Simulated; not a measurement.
# Screening of the on-site repulsion U and Hund's J of the Cr d orbitals in CrSBr

## What is wanted

CrSBr is a layered magnetic semiconductor. A lattice model of its magnetism or its electronic excitations needs two energies for the Cr d shell: the repulsion $U$ between electrons on one site, and Hund's exchange $J$. Both must be screened by every electron the lattice model leaves out, but not by the d electrons it treats explicitly. This memo tests whether two hand estimates of that screening can replace a constrained random-phase (constrained RPA) calculation, and asks why $J$ is screened much less than $U$.

| quantity | symbol | value | unit | origin |
| --- | --- | --- | --- | --- |
| volume of the cell | $V$ | 141.3 | Å³ | from the cell |
| valence electrons in the cell: 2 Cr × 6 + 2 S × 6 + 2 Br × 7 | $N$ | 38 | – | counted from the periodic table |
| bare on-site repulsion, mean over the orbitals of the metal shell | $V_0$ | 15.12 | eV | computed [1] |
| bare Hund exchange | $J_0$ | 0.477 | eV | computed [1] |
| long-wave limit of the constrained inverse dielectric function | $\varepsilon_r^{-1}(0)$ | 0.179 | – | computed [1] |

[1] Computed: unnamed code, constrained RPA on LDA, plane waves, PAW.

Constants: $\hbar^2/2m_0$ = 3.81 eV Å²; $e^2/4\pi\varepsilon_0$ = 14.4 eV Å; $a_B$ = 0.52918 Å.

The bare energies and the long-wave screening come from the same constrained-RPA calculation that later supplies the reference. The test therefore concerns only how screening acts at the size of an orbital. The starting structure came from the Materials Project.

## Model

Constrained RPA defines

$$U=\langle\phi\phi|\varepsilon_r^{-1}v|\phi\phi\rangle ,$$

where $v$ is the bare Coulomb interaction and $\varepsilon_r$ omits transitions inside the target d bands. It is therefore not the measured dielectric constant.

The first approximation replaces the orbital density by a spherical Gaussian with form factor $|f(q)|^2=e^{-\sigma^2q^2}$. Writing $e^2$ for $e^2/4\pi\varepsilon_0$, the bare repulsion is

$$V_0=\frac{2e^2}{\pi}\int_0^\infty e^{-\sigma^2q^2}\,dq=\frac{e^2}{\sqrt\pi\,\sigma}.$$

The second approximation treats the crystal as homogeneous, so that screening depends on wavenumber alone:

$$U=\frac{2e^2}{\pi}\int_0^\infty e^{-\sigma^2q^2}\,\varepsilon_r^{-1}(q)\,dq .$$

Replacing $\varepsilon_r^{-1}(q)$ by its long-wave value gives the simple division $V_0/\varepsilon_r(0)$. Since $\varepsilon_r^{-1}(q)$ rises from that value to one, the homogeneous integral must lie higher. For the rise, the model interpolates between the long-wave limit and the free-electron limit:

$$\varepsilon(q)=1+\left[\frac{1}{\varepsilon_r(0)-1}+\frac{q^2}{q_{TF}^2}+\left(\frac{\hbar^2q^2/2m_0}{\hbar\omega_p}\right)^2\right]^{-1}.$$

Hund's $J$ is the self-interaction of the overlap density of two different d orbitals. Orthogonality makes its net charge zero, so its form factor vanishes at $q=0$. For a multipole of order $l$ with a Gaussian envelope, $|f|^2\propto q^{2l}e^{-\sigma^2q^2}$, which peaks at $q=\sqrt l/\sigma$. Two d orbitals have an even product, leaving $l=2$ and $l=4$. $J$ therefore samples short wavelengths, where the medium responds weakly.

## Working

**Orbital width and simple division.**

$$\sigma=\frac{14.4}{\sqrt\pi\times15.12}=0.5373\ \text{Å}$$

$$\varepsilon_r(0)=\frac{1}{0.179}=5.59,\qquad U^{(0)}=15.12\times0.179=2.71\ \text{eV}$$

**Parameters of the medium.** All 38 valence electrons are counted:

$$n=\frac{38}{141.3}=0.2689\ \text{Å}^{-3}$$

$$\hbar\omega_p=\sqrt{8\pi n\,e^2\,\frac{\hbar^2}{2m_0}}=\sqrt{6.758\times14.4\times3.81}=19.26\ \text{eV}$$

$$q_{TF}=\sqrt{\frac{4(3\pi^2n)^{1/3}}{\pi a_B}}=\sqrt{\frac{4\times7.962^{1/3}}{1.662}}=2.192\ \text{Å}^{-1}$$

**Homogeneous model.** The integral is evaluated at the centres of ten intervals of width 0.5 Å⁻¹.

form factor and single-pole inverse dielectric function at the centres of intervals of 0.5 1/Å (from the two formulas):

| q (1/Å) | exp(−σ²q²) | 1/ε(q) | product |
| --- | --- | --- | --- |
| 0.25 | 0.982 | 0.188 | 0.185 |
| 0.75 | 0.850 | 0.258 | 0.219 |
| 1.25 | 0.637 | 0.390 | 0.248 |
| 1.75 | 0.413 | 0.550 | 0.227 |
| 2.25 | 0.232 | 0.695 | 0.161 |
| 2.75 | 0.113 | 0.801 | 0.0903 |
| 3.25 | 0.0474 | 0.872 | 0.0413 |
| 3.75 | 0.0173 | 0.916 | 0.0158 |
| 4.25 | 0.00544 | 0.944 | 0.00513 |
| 4.75 | 0.00148 | 0.961 | 0.00143 |

The last column adds up to 1.19, so

$$U^{(1)}=\frac{2\times14.4}{\pi}\times1.19\times0.5=5.45\ \text{eV}.$$

The same sum over the form factor alone returns the bare 15.12 eV, so the grid is fine enough.

**Hund's exchange.** The unit of wavenumber is $q_J=1/\sigma=1/0.5373=1.86$ Å⁻¹. The estimate screens the whole of $J_0$ at $2q_J$, the peak for $l=4$. The first two terms in the bracket of $\varepsilon(q)$ give

$$\frac{1}{5.59-1}+\left(\frac{2\times1.86}{2.192}\right)^2=3.098,$$

and the third gives

$$\left(\frac{3.81\times(2\times1.86)^2}{19.26}\right)^2=\left(\frac{52.72}{19.26}\right)^2=7.494.$$

Hence

$$J^{(1)}=\frac{0.477}{1+1/(3.098+7.494)}=0.44\ \text{eV}.$$

| quantity | estimate | reference | unit | estimate less reference |
| --- | --- | --- | --- | --- |
| simple division, against the constrained-RPA U | 2.71 | 2.62 (a) | eV | +0.090 (+3.4 %) |
| homogeneous model, against the same | 5.45 | 2.62 (a) | eV | +2.83 (+108 %) |
| J, against the constrained-RPA J | 0.44 | 0.35 (a) | eV | +0.0900 (+26 %) |

(a) Full calculation, as in [1].

## The answer and its doubt

Constrained RPA reduces the repulsion from 15.12 to 2.62 eV, about one sixth of its bare value. Hund's exchange keeps 0.35/0.477 = 0.73 of its bare value, because the overlap density behind it has no net charge and samples the short wavelengths at which screening is weak. Neither hand estimate of $U$ can replace the full calculation: the homogeneous model gives about twice the computed value, and the simple division succeeds only by cancellation.

Two errors cancel in the simple division. Within the homogeneous model, allowing for weaker screening at short wavelengths raises the estimate by 2.74 eV. The full calculation lies 2.83 eV below that raised value, because it contains screening that a homogeneous medium lacks. Charge placed in a Cr d orbital is screened on the spot by transitions between anion p states and the metal's own d states, more strongly than the cell average shows.

Adjusting the model's inputs would not repair it. The rows from 1.75 Å⁻¹ upwards contribute roughly 2.5 eV, nearly the whole reference value, and there the long-wave constant matters little. The gaps between layers do dilute the average electron density, but $q_{TF}$ varies only as $n^{1/6}$ and $\hbar\omega_p$ as $n^{1/2}$. A density 30 % higher would change them by about 5 % and 14 %, too little to halve $U$.

For $J$, the choice of wavenumber explains part of the miss. The quadrupole part, $l=2$, peaks at $\sqrt2\,q_J$, about 2.6 Å⁻¹. Interpolating the table there gives a $J$ of about 0.37 eV. That treats the whole overlap density as a quadrupole. The real mixture of $l=2$ and $l=4$ would put this kind of estimate between 0.37 and 0.44 eV, still above the computed 0.35 eV. A better choice of wavenumber therefore narrows the gap but does not close it.

The reference has its own limits. It belongs to one choice of orbitals and energy window, and its parent LDA calculation is non-magnetic by constraint, whereas the Cr ions in the real material carry moments. A different window gives different orbitals and removes different transitions from the screening, so it gives a different $U$.

## What would do better

The constrained-RPA reference already contains the position dependence of the screening that the homogeneous model lacks. The useful next step is to repeat it for several orbital windows and from a spin-polarised parent state. Spectroscopy of local d–d excitations would test $J$, provided the spectra are fitted with the same orbital model.

## Use in a magnetic model

The computed pair, $U=2.62$ eV and $J=0.35$ eV, suits a low-energy lattice model built from the same Cr orbitals. These are zero-frequency values; $U$ rises towards $V_0$ above the plasmon energy. In a DFT+U calculation, which uses other projectors, they are only starting values for a scan.

In second-order perturbation theory, a virtual hop of amplitude $t$ to a state higher by $E$ lowers the energy by $t^2/E$. Where $U$ dominates $E$, the 3.4 % error of the simple division changes such a term by about 3 %. That is small here, but nothing guarantees the same cancellation in another crystal. The homogeneous value would roughly halve it and should not be used. Net magnetic coupling is a difference between competing terms, so its sign or size should be trusted only if it survives a variation of $U$ by about 0.5 eV and of $J$ by about 0.1 eV.

Run time: 11 min on 8 threads of Arm Neoverse V1, shared host (SCF and constrained RPA, LDA, CrSBr, 6 atoms, k-mesh 6×8×4, cutoff 420 eV, screening k-mesh 6×4×2).
